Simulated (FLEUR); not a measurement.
# BeCo: energy against a fixed spin moment

Aim: the energy of BeCo as a function of its total spin moment.

Main program and level: FLEUR MaX-R8.1; PBE; all-electron FLAPW, Dirac cores, scalar-relativistic bands.

Report form: the programs' logs are mostly left out.

## Step 1: Set-up

It takes space group Pm-3m (No. 221, cubic). Conventional cell: a = 2.606 Å, b = 2.606 Å, c = 2.606 Å, α = 90.00°, β = 90.00°, γ = 90.00°. Nearest to Be lie 8 Co at 2.26 Å. Nearest to Co lie 8 Be at 2.26 Å. Farther neighbours are not listed.

As a file:

```xyz
2
Lattice="2.6060 0.0000 0.0000 0.0000 2.6060 0.0000 0.0000 0.0000 2.6060" Properties=species:S:1:pos:R:3 pbc="T T T"
Be    0.0000    0.0000    0.0000
Co    1.3030    1.3030    1.3030
```

## Step 2: Unconstrained state

The free run tells which range of moments is worth scanning.

inpgen writes inp.xml from crystal.txt; cutoffs, mixing, functional, smearing and local orbitals are then set in the file. The k list default-1 (kpts.xml, not shown) is a Γ-centred 14×14×14 mesh; where the ranks do not divide the number of points, some are split in two of half the weight.

File inp.xml:

```
<?xml version="1.0" encoding="UTF-8" standalone="no"?>
<fleurInput fleurInputVersion="0.39">
   <comment>
      BeCo
   </comment>
   <calculationSetup>
      <cutoffs Kmax="4.0" Gmax="12.0" GmaxXC="12.0" numbands="0"/>
      <scfLoop itmax="120" minDistance="0.00002" maxIterBroyd="15" imix="Anderson" alpha="0.05" precondParam="0.0" spinf="2.0" sdNocoIR="T"/>
      <coreElectrons ctail="T" frcor="F" kcrel="0" coretail_lmax="0"/>
      <xcFunctional name="pbe" relativisticCorrections="F"/>
      <magnetism jspins="2"/>
      <soc l_soc="F" theta="0.0" phi="0.0" spav="F"/>
      <expertModes spex="0" secvar="F"/>
      <geometryOptimization l_f="F" forcealpha="1.0" forcemix="BFGS" epsdisp="0.00001" epsforce="0.00001"/>
      <ldaU l_linMix="F" mixParam="0.05" spinf="1.0"/>
   </calculationSetup>
   <cell>
      <bzIntegration valenceElectrons="19.0" mode="hist" fermiSmearingEnergy="0.00183747">
         <kPointListSelection listName="default-1"/>
         <xi:include xmlns:xi="http://www.w3.org/2001/XInclude" href="kpts.xml"> </xi:include>
      </bzIntegration>
      <xi:include xmlns:xi="http://www.w3.org/2001/XInclude" href="sym.xml"> </xi:include>
      <bulkLattice scale="1.0">
         <bravaisMatrix>
            <row-1>    4.9246262807075993     0.0000000000000000     0.0000000000000000</row-1>
            <row-2>    0.0000000000000000     4.9246262807075993     0.0000000000000000</row-2>
            <row-3>    0.0000000000000000     0.0000000000000000     4.9246262807075993</row-3>
         </bravaisMatrix>
      </bulkLattice>
   </cell>
   <atomSpecies>
      <species name="Beryllium (Be)" element="Be" atomicNumber="4">
         <mtSphere radius="1.5" gridPoints="497" logIncrement="0.02"/>
         <atomicCutoffs lmax="6" lnonsphr="4"/>
         <electronConfig flipSpins="F">
            <coreConfig>(1s1/2)</coreConfig>
            <valenceConfig>(2s1/2)</valenceConfig>
         </electronConfig>
         <energyParameters s="2" p="2" d="3" f="4"/>
      </species>
      <species name="Cobalt (Co2.001" element="Co" atomicNumber="27">
         <mtSphere radius="2.4" gridPoints="793" logIncrement="0.015"/>
         <atomicCutoffs lmax="10" lnonsphr="8"/>
         <electronConfig flipSpins="F">
            <coreConfig>(1s1/2) (2s1/2) (2p1/2) (2p3/2)</coreConfig>
            <valenceConfig>(3s1/2) (3p1/2) (3p3/2) (4s1/2) (3d3/2) (3d5/2)</valenceConfig>
            <stateOccupation state="(3d3/2)" spinUp="1.5005" spinDown="1.2995"/>
            <stateOccupation state="(3d5/2)" spinUp="3.0" spinDown="1.2"/>
         </electronConfig>
         <energyParameters s="4" p="4" d="3" f="4"/>
         <lo type="SCLO" l="0" n="3" eDeriv="0"/>
         <lo type="SCLO" l="1" n="3" eDeriv="0"/>
      </species>
   </atomSpecies>
   <atomGroups>
      <atomGroup species="Beryllium (Be)">
         <relPos label="                   1">.0000000000 .0000000000 .0000000000</relPos>
         <force calculate="T" relaxXYZ="TTT"/>
      </atomGroup>
      <atomGroup species="Cobalt (Co2.001">
         <relPos label="                   2">1.000/2.000 1.000/2.000 1.000/2.000</relPos>
         <force calculate="T" relaxXYZ="TTT"/>
      </atomGroup>
   </atomGroups>
   <output dos="F" band="F" slice="F">
      <bandDOS minEnergy="-.5*Htr" maxEnergy="0.5*Htr" sigma="0.015" storeEVData="T"/>
      <plotting iplot="0" polar="F">
         <plot TwoD="T" vec1="  1.0  0.0  0.0" vec2="  0.0  1.0  0.0" vec3="  0.0  0.0  1.0" zero="  0.0  0.0  0.0" file="plot"/>
      </plotting>
      <moessbauerParams electricFieldGradient="F" isomerShift="F" coreHyperfine="F" valenceHyperfine="F"/>
   </output>
</fleurInput>
```

File crystal.txt:

```
BeCo
&input film=F cartesian=F /
2.60600000000  0.00000000000  0.00000000000
0.00000000000  2.60600000000  0.00000000000
0.00000000000  0.00000000000  2.60600000000
1.8897261246
1.0 1.0 1.0

2
4 0.00000000000  0.00000000000  0.00000000000
27 0.50000000000  0.50000000000  0.50000000000 : 2.001

&kpt div1=14 div2=14 div3=14 gamma=T /
```

Launch:

```sh
$ OMP_NUM_THREADS=1 inpgen -f crystal.txt > inpgen.log  # inp.xml is then edited as shown
$ OMP_NUM_THREADS=1 mpirun -n 4 fleur_MPI > fleur.log
```

The job ended after 16 s (4 MPI ranks of AMD EPYC 9R14 (Zen 4), shared host; peak memory 0.25 GiB; 62 s of CPU time).

Read from the output:

```
free energy                                                       : -38320.9965 eV
program's band gap on this mesh (in a metal only a level spacing) : 0.01842 eV
magnetization                                                     : 0.3785 μB
final state                                                       : ferromagnetic
largest moment                                                    : 0.4123 μB
```

After 26 cycles the largest moment stands at 0.412 μB.

## Step 3: No spin polarisation

Changes to inp.xml since step 2:

```diff
@@ -10,3 +10,3 @@
       <xcFunctional name="pbe" relativisticCorrections="F"/>
-      <magnetism jspins="2"/>
+      <magnetism jspins="1"/>
       <soc l_soc="F" theta="0.0" phi="0.0" spav="F"/>
@@ -40,3 +40,3 @@
       </species>
-      <species name="Cobalt (Co2.001" element="Co" atomicNumber="27">
+      <species name="Cobalt (Co)" element="Co" atomicNumber="27">
          <mtSphere radius="2.4" gridPoints="793" logIncrement="0.015"/>
@@ -46,4 +46,4 @@
             <valenceConfig>(3s1/2) (3p1/2) (3p3/2) (4s1/2) (3d3/2) (3d5/2)</valenceConfig>
-            <stateOccupation state="(3d3/2)" spinUp="1.5005" spinDown="1.2995"/>
-            <stateOccupation state="(3d5/2)" spinUp="3.0" spinDown="1.2"/>
+            <stateOccupation state="(3d3/2)" spinUp="1.400000" spinDown="1.400000"/>
+            <stateOccupation state="(3d5/2)" spinUp="2.100000" spinDown="2.100000"/>
          </electronConfig>
@@ -59,3 +59,3 @@
       </atomGroup>
-      <atomGroup species="Cobalt (Co2.001">
+      <atomGroup species="Cobalt (Co)">
          <relPos label="                   2">1.000/2.000 1.000/2.000 1.000/2.000</relPos>
```

Changes to crystal.txt since step 2:

```diff
@@ -10,3 +10,3 @@
 4 0.00000000000  0.00000000000  0.00000000000
-27 0.50000000000  0.50000000000  0.50000000000 : 2.001
+27 0.50000000000  0.50000000000  0.50000000000
```

It took 6.2 s on 4 MPI ranks; peak memory 0.23 GiB.

Numbers from this step:

```yaml
free_energy: -38320.9880 eV
program_s_band_gap_on_this_mesh_in_a_metal_only_a_level_spacing: 0.01354 eV
final_state: non-magnetic (no spin polarisation)
```

Its energy lies +8.6 meV a cell from the free run's.

## Step 4: Moment fixed at 0.367 μB

Two Fermi energies hold the total moment; the run starts from the free run's density.

Changes to inp.xml since step 3:

```diff
@@ -10,3 +10,3 @@
       <xcFunctional name="pbe" relativisticCorrections="F"/>
-      <magnetism jspins="1"/>
+      <magnetism jspins="2" fixed_moment="0.367"/>
       <soc l_soc="F" theta="0.0" phi="0.0" spav="F"/>
@@ -40,3 +40,3 @@
       </species>
-      <species name="Cobalt (Co)" element="Co" atomicNumber="27">
+      <species name="Cobalt (Co2.001" element="Co" atomicNumber="27">
          <mtSphere radius="2.4" gridPoints="793" logIncrement="0.015"/>
@@ -46,4 +46,4 @@
             <valenceConfig>(3s1/2) (3p1/2) (3p3/2) (4s1/2) (3d3/2) (3d5/2)</valenceConfig>
-            <stateOccupation state="(3d3/2)" spinUp="1.400000" spinDown="1.400000"/>
-            <stateOccupation state="(3d5/2)" spinUp="2.100000" spinDown="2.100000"/>
+            <stateOccupation state="(3d3/2)" spinUp="1.5005" spinDown="1.2995"/>
+            <stateOccupation state="(3d5/2)" spinUp="3.0" spinDown="1.2"/>
          </electronConfig>
@@ -59,3 +59,3 @@
       </atomGroup>
-      <atomGroup species="Cobalt (Co)">
+      <atomGroup species="Cobalt (Co2.001">
          <relPos label="                   2">1.000/2.000 1.000/2.000 1.000/2.000</relPos>
```

Launch:

```sh
$ OMP_NUM_THREADS=1 mpirun -n 4 fleur_MPI > fleur.log
```

It took 7.4 s on 4 MPI ranks; peak memory 0.24 GiB; 29 s of CPU time.

This step gave:

| Quantity | Value |
| --- | --- |
| magnetization | 0.367 μB |

Its energy lies +0.1 meV a cell from the free run's.

## Step 5: Moment fixed at 0.489 μB

Changes to inp.xml since step 4:

```diff
@@ -10,3 +10,3 @@
       <xcFunctional name="pbe" relativisticCorrections="F"/>
-      <magnetism jspins="2" fixed_moment="0.367"/>
+      <magnetism jspins="2" fixed_moment="0.489"/>
       <soc l_soc="F" theta="0.0" phi="0.0" spav="F"/>
```

Elapsed: 9.1 s, on 4 MPI ranks; peak memory 0.25 GiB; 35 s of CPU time.

Read from the output:

| Property | Result |
| --- | --- |
| magnetization | 0.489 μB |

Its energy lies +3.1 meV a cell from the free run's.

## Step 6: Moment fixed at 0.245 μB

Changes to inp.xml since step 5:

```diff
@@ -10,3 +10,3 @@
       <xcFunctional name="pbe" relativisticCorrections="F"/>
-      <magnetism jspins="2" fixed_moment="0.489"/>
+      <magnetism jspins="2" fixed_moment="0.245"/>
       <soc l_soc="F" theta="0.0" phi="0.0" spav="F"/>
```

Elapsed: 9.2 s, on 4 MPI ranks; peak memory 0.24 GiB.

Numbers from this step:

* magnetization: 0.245 μB

Its energy lies +3.4 meV a cell from the free run's.

## Step 7: The curve

The other moments were run in the same way.

Energy over the lowest against total spin moment:

```csv
total spin moment (μB a cell),energy over the lowest (meV a cell)
0.000,8.55
0.122,7.14
0.245,3.40
0.367,0.0552
0.378,0
0.489,3.11
0.612,11.9
0.734,29.7
0.856,63.8
0.978,110
```

Moment, largest sphere moment against total spin moment:

```csv
total spin moment (μB a cell),"moment, largest sphere moment (μB)"
0.000,0
0.122,0.135
0.245,0.270
0.367,0.400
0.378,0.412
0.489,0.527
0.612,0.658
0.734,0.781
0.856,0.897
0.978,1.02
```

## Step 8: Outcome

| Item | Value |
| --- | --- |
| moment of the free run | 0.378 μB a cell |
| moment of the lowest point | 0.378 μB a cell |
| energy of the spinless run | 8.55 meV a cell over the lowest |

In words: The lowest point lies 8.55 meV a cell under the spinless run, in free energy at a smearing of 0.05 eV. The point at zero is the spinless run. Opposed orders, which also have no total moment, were not run.

[Logs and program files are shortened in this print: banners, set-up blocks, solver, clock and traceback lines can be left out without a mark of their own.]

[Logs are printed without paths, hosts, clocks, repeated set-up lines and the standing remarks that a program may print on its own settings, such as how far it seeks lower states.]

[Hosts, paths, dates, database ids (printed as entryN), source tags and the programs' standing remarks are cut or masked in the printed files.]

[Where a cell is said to come from a database of computed structures, the database is the Materials Project.]
